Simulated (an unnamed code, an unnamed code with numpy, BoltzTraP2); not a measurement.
# AgI: deformation potentials from strained cells, part 2 of 2

Wanted: volume and shear deformation potentials of AgI, with elastic constants from the same runs.

unnamed code; DFT LDA, scalar-relativistic, plane waves, PAW.

So far. Step 5 (Strained cell: uniform, -0.5 %): The pressure is -1.69 GPa.

### 9. Strained cell: along z, -0.5 %

The opposite sign, so that central differences cancel the even orders.

The cell differs from the one that the last finished run ended in (c 6.030 → 5.970 Å).

File input.yaml:

```yaml
crystal:
  lattice:
    - [4.58, 0.0, 0.0]
    - [0.0, 4.58, 0.0]
    - [0.0, 0.0, 5.97]
  atoms:
    - { symbol: Ag, position: [0.0, 0.0, 0.0] }
    - { symbol: Ag, position: [0.5, 0.5, 0.0] }
    - { symbol: I, position: [0.5, 0.0, 0.2790326551] }
    - { symbol: I, position: [0.0, 0.5, 0.7209673449] }
kpoints:
  mp_grid: { grid: [6, 6, 4] }
hamiltonian:
  xc: lda
scf:
  occupations: { method: gaussian, width: 0.01 }
  n_extra_bands: 8
output:
  forces: true
  stress: true
  eigenvalues: true
  eigenstates: { kpoints: [[0.0, 0.0, 0.0], [0.0, 0.0, 0.0]] }
  write_potential: true
  volumetric_format: npy
relax:
  adjacent_minimum: "off"
  f_tol: 0.002
  max_steps: 30
```

Launch:

```sh
$ dft run input.yaml --threads 2 --pin off --max-ram 5120MiB --backend cpu --events-out ev --progress --plain --runs-dir out
```

Numbers of over 12 decimals in the logs are rounded to 6 here.

The log of the run:

```text
[...]
Crystal: 4 atoms, lattice volume = 125.229 Å³
Basis set: ecut = 420 eV, 2467 PW (Γ)
Bands: 44, of which v1, the nominal top of the filled ones, is band 36 counted from 1 (35 counted from 0)
Symmetry: 16 space group operations
[...]
k-points: 30 of 144
[...]
k-point 29: bands = [... 32 lower, 5.1570, 5.1570, 5.7769, 5.7769, 12.3787, 12.3787, 12.7670, 12.7670, ... 4 higher]
--- Relaxed structure (4 steps of the walk, 4 accepted, 0 SCFs on fresh bases) ---
  F+E_penalty+E_count = -29628.53063870 eV   max|allowed force component| = 3.522e-4 eV/Å
  atoms:
    - { symbol: Ag, position: [0, 0.0, 0] }
    - { symbol: Ag, position: [0.500000, 0.500000, 0] }
    - { symbol: I, position: [0.500000, 0.0, 0.280292] }
    - { symbol: I, position: [0, 0.500000, 0.719708] }
[key lines of the parts left out:]
SCF converged after 3 iterations
Free energy (F): -29628.530639 eV
Fermi energy:    8.242005 eV
P = ⅓ Tr σ = -1.7878 GPa (-17.878 kbar)
```

The job ended after 15 s (2 threads of Arm Neoverse V2, shared host; peak memory 0.44 GiB; 29 s of CPU time).

From the run's Fermi level; bands 1 to 36 are filled. Levels at the listed points:

```
k1  k2  k3  band 34 (eV)  band 35 (eV)  band 36 (eV)  band 37 (eV)  band 38 (eV)  band 39 (eV)
 0   0   0         -1.12       -0.6271       -0.6271         0.627         2.396         3.036
 0   0   0         -1.12       -0.6271       -0.6271         0.627         2.396         3.036
```

### 10. Deformation potentials

Levels of different cells share no zero. Differences between bands need none; single edges are taken against the potential at the nuclei and a deep semicore band.

This step: DFT LDA, scalar-relativistic, plane waves, PAW (unnamed code with numpy post-processing).

This step gave:

```
modulus for uniform scaling (Voigt)     : 7.5 GPa
conduction volume potential             : -0.443 eV, from the deepest semicore band
valence volume potential                : -2.8 eV, from the deepest semicore band
longitudinal constants                  : 26.8, 26.8, 6.3 GPa, along x, y and z of the run's Cartesian frame, ions relaxed
effective acoustic potentials           : 0.61, 2.7 eV, electrons and holes, as the scattering model takes them: the volume part, with a shear part where a uniaxial potential or b and d were obtained; below cubic symmetry the r.m.s. over the strain directions that were run, each counted once
bulk modulus                            : 6 GPa
volume deformation potential of the gap : 2.357 eV, dE_gap/dlnV
pressure coefficient of the gap         : -367.3 meV/GPa
```

Central differences at +-0.005; hydro per unit volume strain; mean over a degenerate set; potential at the nuclei: smooth potential under a Gaussian of 0.2 Å, mean over atoms; neither reference gives absolute potentials. Deformation, by row:

```
strain        band  point  kx (Å⁻¹)  ky (Å⁻¹)  kz (Å⁻¹)  dE/d(strain), from the electrostatic potential at the nuclei (eV)  the same from the deepest semicore band (eV)  lowest branch less the mean (eV)  highest branch less the mean (eV)
 hydro  conduction      Γ         0         0         0                                                             -0.263                                        -0.443                                 -                                  -
 hydro     valence      Γ         0         0         0                                                             -2.619                                          -2.8                                 0                                  0
    xx  conduction      Γ         0         0         0                                                             -0.522                                        -0.811                                 -                                  -
    xx     valence      Γ         0         0         0                                                             -3.006                                        -3.295                            -0.701                              0.701
    zz  conduction      Γ         0         0         0                                                              0.237                                         0.282                                 -                                  -
    zz     valence      Γ         0         0         0                                                             -1.854                                        -1.809                                 0                                  0
```

One per cent more volume, by uniform scaling, moves the gap of 1.26 eV by +24 meV.

### 11. What came out

```yaml
modulus_for_uniform_scaling_voigt: 7.5 GPa
conduction_volume_potential: -0.443 eV, from the deepest semicore band
valence_volume_potential: -2.8 eV, from the deepest semicore band
longitudinal_constants: 26.8, 26.8, 6.3 GPa, along x, y and z of the run's Cartesian frame, ions relaxed
effective_acoustic_potentials: 0.61, 2.7 eV, electrons and holes, as the scattering model takes them: the volume part, with a shear part where a uniaxial potential or b and d were obtained; below cubic symmetry the r.m.s. over the strain directions that were run, each counted once
bulk_modulus: 6 GPa
volume_deformation_potential_of_the_gap: 2.357 eV, dE_gap/dlnV
pressure_coefficient_of_the_gap: -367.3 meV/GPa
```

In words: The gap changes by 2.36 eV per unit of uniform volume strain, and by -367 meV per GPa of hydrostatic pressure. Uniform shrinking of the cell narrows the gap. Differences between bands need no reference. Shifts of a single edge depend on the reference, and neither one used here is absolute. Spin–orbit coupling is left out, which can shift and split bands of the heavier elements. A zone-centre mode is imaginary: this structure is unstable and would distort. The cell is held at the given size, where this functional leaves a pressure of -1.8 GPa; gaps, masses and elastic constants belong to that cell. Below cubic symmetry pressure strains the axes unequally, so the pressure coefficient is built from the potentials along the axes and differs from −a/B.

[Launcher and loader lines and one remark on files are left out of these logs.]

[Logs are printed without paths, hosts, clocks, repeated set-up lines and the standing remarks that a program may print on its own settings, such as how far it seeks lower states.]

[Hosts, paths, dates, database ids (printed as entryN), source tags and the programs' standing remarks are cut or masked in the printed files.]
